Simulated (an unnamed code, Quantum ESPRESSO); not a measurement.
# Polarisability and absorbance of two-dimensional WSO (model structure), part 2 of 4

Aim: how much light one layer of WSO (model structure) absorbs, and at which energies. The cell was made here by substitution or stacking, whether or not such a phase is known. The cell is first relaxed with the unnamed code.

Quantum ESPRESSO 7.5; DFT, PBE, plane waves with norm-conserving potentials (PseudoDojo), scalar-relativistic, independent-particle optical response without local fields and without the non-local commutator.

So far: The structure; Relaxation.

## Step 3: Ground state

The self-consistent density comes first; it also tells whether there is a gap, which decides the occupations and the need for a Drude term.

This step: DFT, PBE, plane waves with norm-conserving potentials (PseudoDojo), scalar-relativistic, ground state (Quantum ESPRESSO 7.5).

The cell differs from the one that the last finished run ended in (c 29.470 → 19.130 Å).

The input, scf.in:

```
&control
  calculation = 'scf'
  prefix = 'x'
  outdir = './tmp'
  pseudo_dir = './'
  verbosity = 'high'
/
&system
  ibrav = 0
  nat = 3
  ntyp = 3
  ecutwfc = 90
  occupations = 'smearing'
  smearing = 'fd'
  degauss = 0.003675
  nbnd = 17
/
&electrons
  conv_thr = 1e-09
  electron_maxstep = 100
/
ATOMIC_SPECIES
  W 1.0 W.upf
  S 1.0 S.upf
  O 1.0 O.upf
CELL_PARAMETERS angstrom
  3.005420433629 0.000000000000 0.000000000000
  1.502710216814 2.602770444575 0.000000000000
  0.000000000000 0.000000000000 19.130357000000
ATOMIC_POSITIONS crystal
  W 0.333333333333 0.333333333333 0.512267412200
  S 1.000000000000 0.000000000000 0.426797717400
  O 1.000000000000 0.000000000000 0.573202282600
K_POINTS automatic
  9 9 1 0 0 0
```

Command:

```
mpirun -n 4 pw.x -nk 4 -in scf.in
```

Output:

```text
for quantum simulation of materials; please cite

     using ibrav=0 with symmetry is DISCOURAGED, use correct ibrav instead

     G-vector sticks info
     --------------------
     sticks:   dense  smooth     PW     G-vecs:    dense   smooth      PW
     Sum         805     805    241               116499   116499   18345

     Using Slab Decomposition

     bravais-lattice index     =            0
     lattice parameter (alat)  =       5.6794  a.u.
     unit-cell volume          =    1009.8591 (a.u.)^3
     number of atoms/cell      =            3
     number of atomic types    =            3
     number of electrons       =        26.00
     number of Kohn-Sham states=           17
     kinetic-energy cutoff     =      90.0000  Ry
     charge density cutoff     =     360.0000  Ry
     scf convergence threshold =      1.0E-09
     mixing beta               =       0.7000
     number of iterations used =            8  plain     mixing
     Exchange-correlation= PBE
                           (   1   4   3   4   0   0   0)

     celldm(1)=   5.679422  celldm(2)=   0.000000  celldm(3)=   0.000000
     celldm(4)=   0.000000  celldm(5)=   0.000000  celldm(6)=   0.000000

     crystal axes: (cart. coord. in units of alat)
               a(1) = (   1.000000   0.000000   0.000000 )
               a(2) = (   0.500000   0.866025   0.000000 )
               a(3) = (   0.000000   0.000000   6.365285 )

     reciprocal axes: (cart. coord. in units 2 pi/alat)
               b(1) = (  1.000000 -0.577350  0.000000 )
               b(2) = (  0.000000  1.154701  0.000000 )
               b(3) = (  0.000000  0.000000  0.157102 )

     ./W.upf
     Pseudo is Norm-conserving + core correction, Zval = 14.0
     Generated using ONCVPSP code by D. R. Hamann
     Using radial grid of 1396 points,  8 beta functions with:
                l(1) =   0
                l(2) =   0
                l(3) =   1
                l(4) =   1
                l(5) =   2
                l(6) =   2
                l(7) =   3
                l(8) =   3

     ./S.upf
     Pseudo is Norm-conserving + core correction, Zval =  6.0
     Generated using ONCVPSP code by D. R. Hamann
     Using radial grid of 1146 points,  6 beta functions with:
                l(1) =   0
                l(2) =   0
                l(3) =   1
                l(4) =   1
                l(5) =   2
                l(6) =   2

     ./O.upf
     Pseudo is Norm-conserving + core correction, Zval =  6.0
     Generated using ONCVPSP code by D. R. Hamann
     Using radial grid of  936 points,  5 beta functions with:
                l(1) =   0
                l(2) =   0
                l(3) =   1
                l(4) =   1
                l(5) =   2

     atomic species   valence    mass     pseudopotential
     W                14.00     1.00000     W ( 1.00)
     S                 6.00     1.00000     S ( 1.00)
     O                 6.00     1.00000     O ( 1.00)

      6 Sym. Ops. (no inversion) found

                                    s                        frac. trans.

     [... symmetry matrices left out ...]
   Cartesian axes

     site n.     atom                  positions (alat units)
         1        W      tau(   1) = (   0.5000000   0.2886751   3.2607280  )
         2        S      tau(   2) = (   1.0000000   0.0000000   2.7166890  )
         3        O      tau(   3) = (   1.0000000   0.0000000   3.6485958  )

   Crystallographic axes

     site n.     atom                  positions (cryst. coord.)
         1        W      tau(   1) = (  0.3333333  0.3333333  0.5122674  )
         2        S      tau(   2) = (  1.0000000  0.0000000  0.4267977  )
         3        O      tau(   3) = (  1.0000000  0.0000000  0.5732023  )

     number of k points=    12  Fermi-Dirac smearing, width (Ry)=  0.0037
                       cart. coord. in units 2pi/alat
        k(    1) = (   0.0000000   0.0000000   0.0000000), wk =   0.0246914
        k(    2) = (   0.0000000   0.1283001   0.0000000), wk =   0.1481481
        k(    3) = (   0.0000000   0.2566001   0.0000000), wk =   0.1481481
        k(    4) = (   0.0000000   0.3849002   0.0000000), wk =   0.1481481
        k(    5) = (   0.0000000   0.5132002   0.0000000), wk =   0.1481481
        k(    6) = (   0.1111111   0.1924501   0.0000000), wk =   0.1481481
        k(    7) = (   0.1111111   0.3207501   0.0000000), wk =   0.2962963
        k(    8) = (   0.1111111   0.4490502   0.0000000), wk =   0.2962963
        k(    9) = (   0.1111111  -0.5773503   0.0000000), wk =   0.1481481
        k(   10) = (   0.2222222   0.3849002   0.0000000), wk =   0.1481481
        k(   11) = (   0.2222222  -0.6415003   0.0000000), wk =   0.2962963
        k(   12) = (   0.3333333  -0.5773503   0.0000000), wk =   0.0493827

                       cryst. coord.
        k(    1) = (   0.0000000   0.0000000   0.0000000), wk =   0.0246914
        k(    2) = (   0.0000000   0.1111111   0.0000000), wk =   0.1481481
        k(    3) = (   0.0000000   0.2222222   0.0000000), wk =   0.1481481
        k(    4) = (   0.0000000   0.3333333   0.0000000), wk =   0.1481481
        k(    5) = (   0.0000000   0.4444444   0.0000000), wk =   0.1481481
        k(    6) = (   0.1111111   0.2222222   0.0000000), wk =   0.1481481
        k(    7) = (   0.1111111   0.3333333   0.0000000), wk =   0.2962963
        k(    8) = (   0.1111111   0.4444444   0.0000000), wk =   0.2962963
        k(    9) = (   0.1111111  -0.4444444   0.0000000), wk =   0.1481481
        k(   10) = (   0.2222222   0.4444444   0.0000000), wk =   0.1481481
        k(   11) = (   0.2222222  -0.4444444   0.0000000), wk =   0.2962963
        k(   12) = (   0.3333333  -0.3333333   0.0000000), wk =   0.0493827

     Dense  grid:   116499 G-vectors     FFT dimensions: (  36,  36, 225)

     Initial potential from superposition of free atoms

     starting charge      25.9995, renormalised to      26.0000

     negative rho (up, down):  1.145E-05 0.000E+00
     Starting wfcs are   18 randomized atomic wfcs

     Self-consistent Calculation

     iteration #  1     ecut=    90.00 Ry     beta= 0.70
     Davidson diagonalization with overlap

------------------
     ethr =  1.00E-02,  avg # of iterations =  2.2

     total energy              =    -206.66803226 Ry
     estimated scf accuracy    <       0.52104344 Ry

     iteration #  2     ecut=    90.00 Ry     beta= 0.70
     Davidson diagonalization with overlap

------------------
     ethr =  2.00E-03,  avg # of iterations =  3.1

     total energy              =    -205.68647516 Ry
     estimated scf accuracy    <       9.12566310 Ry

     iteration #  3     ecut=    90.00 Ry     beta= 0.70
     Davidson diagonalization with overlap

------------------
     ethr =  2.00E-03,  avg # of iterations =  3.2

     total energy              =    -206.88117289 Ry
     estimated scf accuracy    <       0.88211689 Ry

     iteration #  4     ecut=    90.00 Ry     beta= 0.70
     Davidson diagonalization with overlap

------------------
     ethr =  2.00E-03,  avg # of iterations =  2.0

     total energy              =    -206.97286834 Ry
     estimated scf accuracy    <       0.09417247 Ry

     iteration #  5     ecut=    90.00 Ry     beta= 0.70
     Davidson diagonalization with overlap

------------------
     ethr =  3.62E-04,  avg # of iterations =  1.2

     negative rho (up, down):  1.528E-06 0.000E+00

     total energy              =    -206.97110826 Ry
     estimated scf accuracy    <       0.03332620 Ry

     iteration #  6     ecut=    90.00 Ry     beta= 0.70
     Davidson diagonalization with overlap

------------------
     ethr =  1.28E-04,  avg # of iterations =  2.1

     total energy              =    -206.97550156 Ry
     estimated scf accuracy    <       0.00099414 Ry

     iteration #  7     ecut=    90.00 Ry     beta= 0.70
     Davidson diagonalization with overlap

------------------
     ethr =  3.82E-06,  avg # of iterations =  5.7

     negative rho (up, down):  4.902E-07 0.000E+00

     total energy              =    -206.97580168 Ry
     estimated scf accuracy    <       0.00009429 Ry

     iteration #  8     ecut=    90.00 Ry     beta= 0.70
     Davidson diagonalization with overlap

------------------
     ethr =  3.63E-07,  avg # of iterations =  3.5

     total energy              =    -206.97583431 Ry
     estimated scf accuracy    <       0.00004505 Ry

     iteration #  9     ecut=    90.00 Ry     beta= 0.70
     Davidson diagonalization with overlap

------------------
     ethr =  1.73E-07,  avg # of iterations =  1.7

     total energy              =    -206.97583607 Ry
     estimated scf accuracy    <       0.00000646 Ry

     iteration # 10     ecut=    90.00 Ry     beta= 0.70
     Davidson diagonalization with overlap

------------------
     ethr =  2.48E-08,  avg # of iterations =  2.1

     total energy              =    -206.97583675 Ry
     estimated scf accuracy    <       0.00000088 Ry

     iteration # 11     ecut=    90.00 Ry     beta= 0.70
     Davidson diagonalization with overlap

------------------
     ethr =  3.39E-09,  avg # of iterations =  2.8

     total energy              =    -206.97583688 Ry
     estimated scf accuracy    <       0.00000008 Ry

     iteration # 12     ecut=    90.00 Ry     beta= 0.70
     Davidson diagonalization with overlap

------------------
     ethr =  2.96E-10,  avg # of iterations =  3.7

     total energy              =    -206.97583691 Ry
     estimated scf accuracy    <       0.00000001 Ry

     iteration # 13     ecut=    90.00 Ry     beta= 0.70
     Davidson diagonalization with overlap

------------------
     ethr =  4.17E-11,  avg # of iterations =  2.5

     End of self-consistent calculation

          k = 0.0000 0.0000 0.0000 ( 14659 PWs)   bands (ev):

   -75.3487 -39.6380 -39.2855 -39.2855 -19.8626 -15.4816  -7.7837  -5.5813
    -5.5813  -3.8823  -2.6189  -2.6189  -0.4032   1.9299   1.9299   2.4672
     2.4672

     occupation numbers
     1.0000   1.0000   1.0000   1.0000   1.0000   1.0000   1.0000   1.0000
     1.0000   1.0000   1.0000   1.0000   1.0000   0.0000   0.0000   0.0000
     0.0000

          k = 0.0000 0.1283 0.0000 ( 14623 PWs)   bands (ev):

   -75.3443 -39.6242 -39.3593 -39.3018 -19.7741 -15.3442  -7.5433  -5.9021
    -5.4726  -3.9218  -2.9972  -2.7958  -0.6450   1.7667   1.9286   2.1923
     2.7283

     occupation numbers
     1.0000   1.0000   1.0000   1.0000   1.0000   1.0000   1.0000   1.0000
     1.0000   1.0000   1.0000   1.0000   1.0000   0.0000   0.0000   0.0000
     0.0000

          k = 0.0000 0.2566 0.0000 ( 14589 PWs)   bands (ev):

   -75.3333 -39.5908 -39.5407 -39.3427 -19.5754 -14.9349  -7.1075  -6.3100
    -5.3187  -4.7168  -3.2612  -3.0020  -1.3957   1.5609   1.8983   2.3897
     3.3795

     occupation numbers
     1.0000   1.0000   1.0000   1.0000   1.0000   1.0000   1.0000   1.0000
     1.0000   1.0000   1.0000   1.0000   1.0000   0.0000   0.0000   0.0000
     0.0000

     [... further k points left out ...]

     the Fermi energy is     0.3601 ev

!    total energy              =    -206.97583692 Ry
     estimated scf accuracy    <          8.1E-10 Ry
     smearing contrib. (-TS)   =      -0.00000000 Ry
     internal energy E=F+TS    =    -206.97583692 Ry

     The total energy is F=E-TS. E is the sum of the following terms:
     one-electron contribution =   -1224.10426886 Ry
     hartree contribution      =     612.01951887 Ry
     xc contribution           =     -47.83308644 Ry
     ewald contribution        =     452.94199951 Ry

     convergence has been achieved in  13 iterations

     XML data file, charge density, pseudopotentials, collected wavefunctions

=------------------------------------------------------------------------------=
   JOB DONE.
=------------------------------------------------------------------------------=
```

Numbers from this step:

- total energy: -207.0 Ry
- gap on the k-mesh: 1.560 eV
- direct gap on the mesh: 2.333 eV

There is a gap, 1.56 eV on this mesh (points off the mesh can give less), so no carriers' term is needed.

(Continued in part 3 of 4.)

[Machine, clock, banner and «Message from routine» lines are left out of the logs.]

[Logs are printed without paths, hosts, clocks, repeated set-up lines and the standing remarks that a program may print on its own settings, such as how far it seeks lower states.]

[Hosts, paths, dates, database ids (printed as entryN), source tags and the programs' standing remarks are cut or masked in the printed files.]
